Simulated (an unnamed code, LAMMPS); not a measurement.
# Amorphous carbon (150 atoms): cost and accuracy of settings

Aim: see how far forces, energy and pressure of amorphous carbon (150 atoms) move when the settings change, and what each change costs. A setting counts as converged where the r.m.s. difference of forces stays under 1 % of the r.m.s. force.

Program: the unnamed code. Level of theory: Kohn-Sham DFT, PBE, PAW (set soft_2), plane waves. Results are calculated unless marked as measured.

This is a report of a sequence of runs, with most program output left out.

In doubt: the hybrid run may have settled on a false gap or state (step 9), so the values of those runs are not to be relied on; a hybrid run on one k-point (step 9), which bears on gaps, levels and energies.

## 1. Starting point

The cell holds 150 atoms: 150 C. Cell: a = 11.985 Å, b = 11.985 Å, c = 11.985 Å, α = 90.0°, β = 90.0°, γ = 90.0°. 150 atoms (150 C) placed at random at 1.74 g/cm³, melted at 5500 K for 10 ps at fixed volume with the LCBOP (Los and Fasolino, Phys. Rev. B 68, 024107 (2003)). Quenched from 5500 K to 300 K at 100 K/ps and fixed volume, held 5 ps.

What the set-up can't give: The quench rate of 100 K/ps far exceeds what a furnace or splat quench reaches, so expect more defects and frozen-in strain than in a real sample. The starting topology of bonds comes from the classical model, and needn't be the one that DFT or experiment would give. Only the Γ point is sampled in the main run, in a cell whose shortest periodic width is 12 Å.

## 2. The classical run that made the cell

A classical potential supplies the starting structure, since it reaches far longer times than DFT.

This step: classical MD, LCBOP (Los and Fasolino, Phys. Rev. B 68, 024107 (2003)) (LAMMPS 22 Jul 2025 - Update 4).

in.lmp

```
# melt-quench of C150
units metal
atom_style atomic
boundary p p p
region box block 0 11.9846 0 11.9846 0 11.9846
create_box 1 box
mass 1 12.0110   # C
create_atoms 1 random 150 577067 NULL overlap 1.62 maxtry 2000
pair_style lcbop
pair_coeff * * C.lcbop C
neigh_modify delay 0 every 1 check yes
thermo_style custom step time temp pe press density
thermo_modify norm yes
timestep 0.0005
thermo 100
min_style cg
minimize 1e-4 1e-4 200 2000
reset_timestep 0
velocity all create 5500 577068 mom yes dist gaussian
fix lim all nve/limit 0.05
fix lan all langevin 5500 5500 0.05 577069 zero yes
thermo 500
run 1000 post no
unfix lim
unfix lan
thermo 3333
fix md all nvt temp 5500 5500 0.05
run 20000 post no
unfix md
thermo 10400
fix md all nvt temp 5500 300 0.05
run 104000 post no
unfix md
thermo 5000
fix md all nvt temp 300 300 0.05
run 10000 post no
unfix md
write_dump all custom glass.dump id type xs ys zs modify sort id
```

The run is started by

```sh
> lmp -in in.lmp -log none -nocite
```

## 3. Plane-wave single point

The first run fixes the reference, at a cutoff of 420 eV.

input.yaml

```yaml
crystal:
  lattice:
    - [11.9846, 0.0, 0.0]
    - [0.0, 11.9846, 0.0]
    - [0.0, 0.0, 11.9846]
  atoms:
    - { symbol: C, position: [0.28277, 0.32974, 0.9292] }
    - { symbol: C, position: [0.31284, 0.49573, 0.11133] }
    - { symbol: C, position: [0.81288, 0.74418, 0.11648] }
    - { symbol: C, position: [0.77228, 0.99419, 0.2587] }
    - { symbol: C, position: [0.41613, 0.73004, 0.11832] }
    - { symbol: C, position: [0.57081, 0.55393, 0.42271] }
    - { symbol: C, position: [0.01602, 0.84411, 0.86521] }
    - { symbol: C, position: [0.20545, 0.39232, 0.84752] }
    - { symbol: C, position: [0.87662, 0.83742, 0.17044] }
    - { symbol: C, position: [0.67207, 0.88497, 0.67985] }
    - { symbol: C, position: [0.72232, 0.44916, 0.0714] }
    - { symbol: C, position: [0.22612, 0.38597, 0.41908] }
    - { symbol: C, position: [0.20184, 0.80892, 0.3815] }
    - { symbol: C, position: [0.2664, 0.42408, 0.72951] }
    - { symbol: C, position: [0.5799, 0.38643, 0.95211] }
    - { symbol: C, position: [0.6989, 0.71759, 0.13669] }
    - { symbol: C, position: [0.92049, 0.66476, 0.92065] }
    - { symbol: C, position: [0.49358, 0.83381, 0.94178] }
    - { symbol: C, position: [0.04389, 0.08654, 0.45549] }
    - { symbol: C, position: [0.06428, 0.10814, 0.17248] }
    - { symbol: C, position: [0.57989, 0.02627, 0.20643] }
    - { symbol: C, position: [0.21432, 0.8572, 0.9648] }
    - { symbol: C, position: [0.7537, 0.43075, 0.86123] }
    - { symbol: C, position: [0.87964, 0.64407, 0.37784] }
    - { symbol: C, position: [0.25359, 0.30894, 0.04206] }
    - { symbol: C, position: [0.84865, 0.9973, 0.04947] }
    - { symbol: C, position: [0.81725, 0.5122, 0.69486] }
    - { symbol: C, position: [0.9026, 0.29484, 0.36877] }
    - { symbol: C, position: [0.02394, 0.47665, 0.3954] }
    - { symbol: C, position: [0.61907, 0.62925, 0.12888] }
    - { symbol: C, position: [0.62147, 0.05122, 0.55032] }
    - { symbol: C, position: [0.68971, 0.43902, 0.96035] }
    [... 112 atom lines left out ...]
    - { symbol: C, position: [0.50923, 0.6544, 0.4423] }
    - { symbol: C, position: [0.40402, 0.53716, 0.58473] }
    - { symbol: C, position: [0.20787, 0.01476, 0.3714] }
    - { symbol: C, position: [0.42577, 0.06716, 0.07699] }
    - { symbol: C, position: [0.43318, 0.51879, 0.07941] }
    - { symbol: C, position: [0.1692, 0.16676, 0.17319] }
kpoints:
  mp_grid: { grid: [1, 1, 1] }
hamiltonian:
  xc: pbe
scf:
  occupations: { method: gaussian, width: 0.025 }
output:
  forces: true
  stress: true
  populations: true
  dos:
    method: { smearing: { sigma: 0.08 } }
    de: 0.1
    projected: { site_lists: { C: [C] } }
  eigenvalues: true
  write_density: true
  write_potential: true
  volumetric_format: npy
  elf: true
```

The run is started by

```sh
> dft run input.yaml --threads 8 --pin off --max-ram 15872MiB --backend cpu --events-out ev --progress --plain --runs-dir out
```

Elapsed: 17 s, on 8 threads of Intel Xeon Platinum 8488C (Sapphire Rapids), shared host; peak memory 2.4 GiB; 2 min of CPU time.

The program notes that the exchange-correlation potential is rough where the density is thin.

Numbers from this run:

```yaml
free_energy: -37490.6521 eV
free_energy_per_atom: -249.9377 eV/atom
scf_cycles: 15
pressure: -13.28 GPa
r_m_s_force_component: 1.492 eV/Å
longest_force: 6.053 eV/Å
fermi_energy: 4.14 eV
levels_partly_filled_by_over_2_per_cent: 3
spilling_of_the_projection: 0.009583
```

The r.m.s. force component of 1.5 eV/Å and the pressure of -13 GPa set the scale for the differences below.

## 4. Functional r2SCAN (500 eV)

The meta-GGA r2SCAN uses the kinetic energy density as well as the density and its gradient. Besides, the cutoff goes from 420 to 500 eV.

This step: Kohn-Sham DFT, r2SCAN, PAW (set soft_2), plane waves (unnamed code).

input.yaml, the sections that differ from step 3:

```yaml
hamiltonian:
  xc: r2scan
output:
  forces: true
  stress: true
  populations: intrinsic
  dos:
    method: { smearing: { sigma: 0.15 } }
    de: 0.1
    projected: { site_lists: { C: [C] } }
  eigenvalues: true
# crystal, kpoints, scf: as in step 3
```

It took 34 s on 8 threads; peak memory 4.9 GiB.

Forces differ from the reference by 94 meV/Å r.m.s., 6.3 % of their size; the pressure by -2.9 GPa. It took 34 s and 15 cycles; the reference's time can't be set against it, since the two runs asked for unlike analyses.

## 5. K-mesh 2×2×2

A denser mesh tests the sampling of the Brillouin zone.

This step: Kohn-Sham DFT, PBE, PAW (set soft_2), plane waves (unnamed code).

input.yaml, as its differences from that of step 4:

```diff
@@ -8,5 +8,5 @@
 kpoints:
-  mp_grid: { grid: [1, 1, 1] }
+  mp_grid: { grid: [2, 2, 2] }
 hamiltonian:
-  xc: r2scan
+  xc: pbe
 scf:
@@ -16,3 +16,3 @@
   stress: true
-  populations: intrinsic
+  populations: true
   dos:
```

Wall time 2.6 min (8 threads); peak memory 12 GiB; 16 min of CPU time.

The program notes that it cut back its work space to fit the memory limit.

Forces differ from the reference by 105 meV/Å r.m.s., 7.0 % of their size, far over a tolerance of 1 %; the energy by -0.98 meV/atom. It took 2.6 min and 15 cycles; the reference's time can't be set against it, since the two runs asked for unlike analyses. This is the tighter run, so the reference isn't converged in this setting (nor is this run shown to be).

## 6. Functional r2SCAN (500 eV)

This step: Kohn-Sham DFT, r2SCAN, PAW (set soft_2), plane waves (unnamed code).

input.yaml, the sections that differ from step 5:

```yaml
kpoints:
  mp_grid: { grid: [1, 1, 1] }
hamiltonian:
  xc: r2scan
output:
  forces: true
  stress: true
  populations: intrinsic
  dos:
    method: { smearing: { sigma: 0.08 } }
    de: 0.1
    projected: { site_lists: { C: [C] } }
  eigenvalues: true
# crystal, scf: as in step 5
```

The job ended after 34 s (8 threads; peak memory 4.9 GiB).

Forces differ from the reference by 94 meV/Å r.m.s., 6.3 % of their size; the pressure by -2.9 GPa. It took 34 s and 15 cycles; the reference's time can't be set against it, since the two runs asked for unlike analyses.

## 7. Norm-conserving potentials (1116 eV)

Another set of potentials is tried, to see how much of the result hangs on them. Both sets freeze the same number of core electrons. Besides, the cutoff goes from 420 to 1116 eV.

This step: Kohn-Sham DFT, PBE, norm-conserving pseudopotentials, plane waves (unnamed code).

input.yaml, as its differences from that of step 6:

```diff
@@ -10,3 +10,4 @@
 hamiltonian:
-  xc: r2scan
+  xc: pbe
+  pseudopotentials: { kind: nc }
 scf:
@@ -16,3 +17,3 @@
   stress: true
-  populations: intrinsic
+  populations: true
   dos:
```

It took 48 s on 8 threads; peak memory 8.1 GiB.

Forces differ from the reference by 4.5 meV/Å r.m.s., 0.30 % of their size; the pressure by -0.079 GPa. It took 48 s and 15 cycles; the reference's time can't be set against it, since the two runs asked for unlike analyses.

## 8. Accuracy high

The program's preset is set to high. The cutoff stays at 420 eV, so this doesn't test the plane-wave basis.

This step: Kohn-Sham DFT, PBE, PAW (set soft_2), plane waves (unnamed code).

input.yaml, as its differences from that of step 7:

```diff
@@ -11,3 +11,2 @@
   xc: pbe
-  pseudopotentials: { kind: nc }
 scf:
@@ -23 +22,2 @@
   eigenvalues: true
+accuracy: high
```

Wall time 18 s (8 threads); peak memory 2.6 GiB.

Forces differ from the reference by 0.022 meV/Å r.m.s., 0.0015 % of their size, well within a tolerance of 1 %.

## 9. Functional HSE06

HSE06 mixes in a quarter of exact exchange at short range, which counters self-interaction, at a higher cost.

This step: Kohn-Sham DFT, HSE06, PAW (set soft_2), plane waves (unnamed code).

input.yaml, the sections that differ from step 8:

```yaml
hamiltonian:
  xc: hse06
output:
  forces: true
  stress: true
  populations: true
  dos:
    method: { smearing: { sigma: 0.15 } }
    de: 0.1
    projected: { site_lists: { C: [C] } }
  eigenvalues: true
# crystal, kpoints, scf: as in step 8
# accuracy: removed
```

Elapsed: 9.7 min, on 8 threads; peak memory 6.6 GiB.

The program notes that the gap may close elsewhere in the zone, the gap was narrow in the semilocal warm-up, the stability of the SCF solution was not settled, the exchange threshold is loose for the stress and the SCF threshold is loose for the stress.

Forces differ from the reference by 288 meV/Å r.m.s., 19 % of their size; the pressure by -4.7 GPa. It took 9.7 min and 154 cycles; the reference's time can't be set against it, since the two runs asked for unlike analyses.

Numbers from this run:

* free energy: -37471.8504 eV
* free energy per atom: -249.8123 eV/atom
* SCF cycles: 154
* pressure: -18.02 GPa
* r.m.s. force component: 1.708 eV/Å
* longest force: 6.466 eV/Å
* Fermi energy: 4.04 eV
* gap (highest filled to lowest empty level): 0.1849 eV
* spilling of the projection: 0.009729

Length of the force by element and coordination:

| element | coordination | atoms | mean length of the force (eV/Å) | spread | least | most |
| --- | --- | --- | --- | --- | --- | --- |
| C | all | 150 | 2.64 | 1.33 | 0.541 | 6.47 |
| C | 2 | 16 | 2.96 | 1.79 | 0.599 | 6.03 |
| C | 3 | 134 | 2.61 | 1.26 | 0.541 | 6.47 |

The mean of these charges, 0.039 e, is only the charge that the projection spills.

Löwdin charges by element and coordination (they lack the spilled electrons, 0.039 e an atom on average):

| element | coordination | atoms | mean charge (e) | spread | least | most |
| --- | --- | --- | --- | --- | --- | --- |
| C | all | 150 | 0.0389 | 0.0269 | -0.0565 | 0.107 |
| C | 2 | 16 | 0.0419 | 0.0386 | -0.0286 | 0.107 |
| C | 3 | 134 | 0.0386 | 0.0251 | -0.0565 | 0.106 |

Density of states as counts of states in windows of 1 eV (from the Fermi level), total and the larger projections:

| from (eV) | to (eV) | total | C p | C s |
| --- | --- | --- | --- | --- |
| -18 | -17 | 26.8 | 9.3 | 17.1 |
| -17 | -16 | 21.1 | 8.6 | 12.3 |
| -16 | -15 | 22.4 | 10.5 | 11.7 |
| -15 | -14 | 22.1 | 11.8 | 10.1 |
| -14 | -13 | 21.6 | 13.0 | 8.4 |
| -13 | -12 | 25.1 | 17.0 | 7.8 |
| -12 | -11 | 22.4 | 16.5 | 5.7 |
| -11 | -10 | 28.3 | 23.1 | 4.8 |
| -10 | -9 | 37.4 | 33.4 | 3.6 |
| -9 | -8 | 48.1 | 44.7 | 2.9 |
| -8 | -7 | 46.2 | 43.7 | 2.1 |
| -7 | -6 | 36.6 | 35.0 | 1.4 |
| -6 | -5 | 25.4 | 24.2 | 1.0 |
| -5 | -4 | 26.8 | 25.6 | 1.0 |
| -4 | -3 | 32.0 | 30.5 | 1.3 |
| -3 | -2 | 31.9 | 30.4 | 1.3 |
| -2 | -1 | 31.1 | 29.4 | 1.4 |
| -1 | 0 | 27.3 | 25.5 | 1.5 |
| 0 | 1 | 26.7 | 25.0 | 1.3 |
| 1 | 2 | 25.5 | 23.6 | 1.4 |
| 2 | 3 | 26.2 | 23.7 | 1.6 |
| 3 | 4 | 27.7 | 24.5 | 1.9 |
| 4 | 5 | 29.2 | 24.5 | 2.0 |

Between -22 and -18 eV lie 68 more states.

The levels nearest the highest filled one (over half full), pooled over k-points and spins:

| level less the highest filled one (eV) | occupation |
| --- | --- |
| -0.296 | 2 |
| -0.189 | 2 |
| -0.157 | 2 |
| -0.0498 | 2 |
| -0.0066 | 2 |
| 0 | 2 |
| 0.185 | 0 |
| 0.225 | 0 |
| 0.275 | 0 |
| 0.351 | 0 |
| 0.423 | 0 |
| 0.491 | 0 |

## 10. Cutoff 500 eV

The basis is enlarged, to see how much basis error the reference still holds. It goes from 420 to 500 eV.

This step: Kohn-Sham DFT, PBE, PAW (set soft_2), plane waves (unnamed code).

input.yaml, the sections that differ from step 9:

```yaml
hamiltonian:
  xc: pbe
output:
  forces: true
  stress: true
  populations: true
  dos:
    method: { smearing: { sigma: 0.1 } }
    de: 0.1
    projected: { site_lists: { C: [C] } }
  eigenvalues: true
basis:
  ecutwfc: "500 eV"
# crystal, kpoints, scf: as in step 9
```

Wall time 19 s (8 threads); peak memory 3 GiB; 2.2 min of CPU time.

Forces differ from the reference by 0.85 meV/Å r.m.s., 0.057 % of their size, well within a tolerance of 1 %; the energy by -2.8 meV/atom.

## 11. Cutoff 200 eV

The basis is cut, and this run measures the price in accuracy. It goes from 420 to 200 eV.

input.yaml, as its differences from that of step 10:

```diff
@@ -23,2 +23,2 @@
 basis:
-  ecutwfc: "500 eV"
+  ecutwfc: "200 eV"
```

Run time: 7.7 s. Hardware: 8 threads; peak memory 1.2 GiB; 49 s of CPU time.

The program notes that the cutoff lies under the one recommended for these potentials.

Forces differ from the reference by 317 meV/Å r.m.s., 21 % of their size, far over a tolerance of 1 %; the energy by +1602 meV/atom and the pressure by +14 GPa. The setting is coarser than the default on purpose.

## 12. Another setting: basis.ecutrho_ratio = 6

Changed here: basis.ecutrho_ratio = 6.

input.yaml, as its differences from that of step 11:

```diff
@@ -18,3 +18,3 @@
   dos:
-    method: { smearing: { sigma: 0.1 } }
+    method: { smearing: { sigma: 0.15 } }
     de: 0.1
@@ -23,2 +23,2 @@
 basis:
-  ecutwfc: "200 eV"
+  ecutrho_ratio: 6
```

Elapsed: 17 s, on 8 threads; peak memory 2.8 GiB.

Forces differ from the reference by 0.001 meV/Å r.m.s., 1.0e-4 % of their size.

## 13. Cost against change

Each row is set against the plane-wave reference (Kohn-Sham DFT, PBE, PAW (set soft_2), plane waves; r.m.s. force component 1.49 eV/Å). Energies are set beside the reference only for runs with its functional, potentials and electron count. The program adds a Pulay correction for the finite basis to its stress, so pressure follows the cutoff otherwise than in a code without one. Times are for 8 threads of Intel Xeon Platinum 8488C (Sapphire Rapids), shared host. The reference's time includes ELF and grids, which some other runs skip.

| run | Δ force, r.m.s. (meV/Å) | share of r.m.s. force (%) | Δ energy (meV/atom) | Δ pressure (GPa) | cycles | time | host memory (GiB) |
| --- | --- | --- | --- | --- | --- | --- | --- |
| reference | - | - | - | - | 15 | 17 s | 2.4 |
| functional r2SCAN (500 eV) | 94.3 | 6.32 | - | -2.91 | 15 | 34 s | 4.9 |
| k-mesh 2×2×2 | 105 | 7.05 | -0.985 | -0.0143 | 15 | 2.6 min | 12 |
| functional r2SCAN (500 eV) | 94.3 | 6.32 | - | -2.91 | 15 | 34 s | 4.9 |
| norm-conserving potentials (1116 eV) | 4.53 | 0.303 | - | -0.0785 | 15 | 48 s | 8.1 |
| accuracy high | 0.022 | 0.0015 | 0 | 0 | 19 | 18 s | 2.6 |
| functional HSE06 | 288 | 19.3 | - | -4.74 | 154 | 9.7 min | 6.6 |
| cutoff 500 eV | 0.847 | 0.0568 | -2.79 | 0.0071 | 15 | 19 s | 3.0 |
| cutoff 200 eV | 317 | 21.3 | 1602 | 13.9 | 16 | 7.7 s | 1.2 |
| basis.ecutrho_ratio = 6 | 0.001 | 1.0e-4 | -0.0049 | 1.0e-4 | 15 | 17 s | 2.8 |

[end of part 1 of 2]

[Logs are printed without paths, hosts, clocks, repeated set-up lines and the standing remarks that a program may print on its own settings, such as how far it seeks lower states.]

[Hosts, paths, dates, database ids (printed as entryN), source tags and the programs' standing remarks are cut or masked in the printed files.]
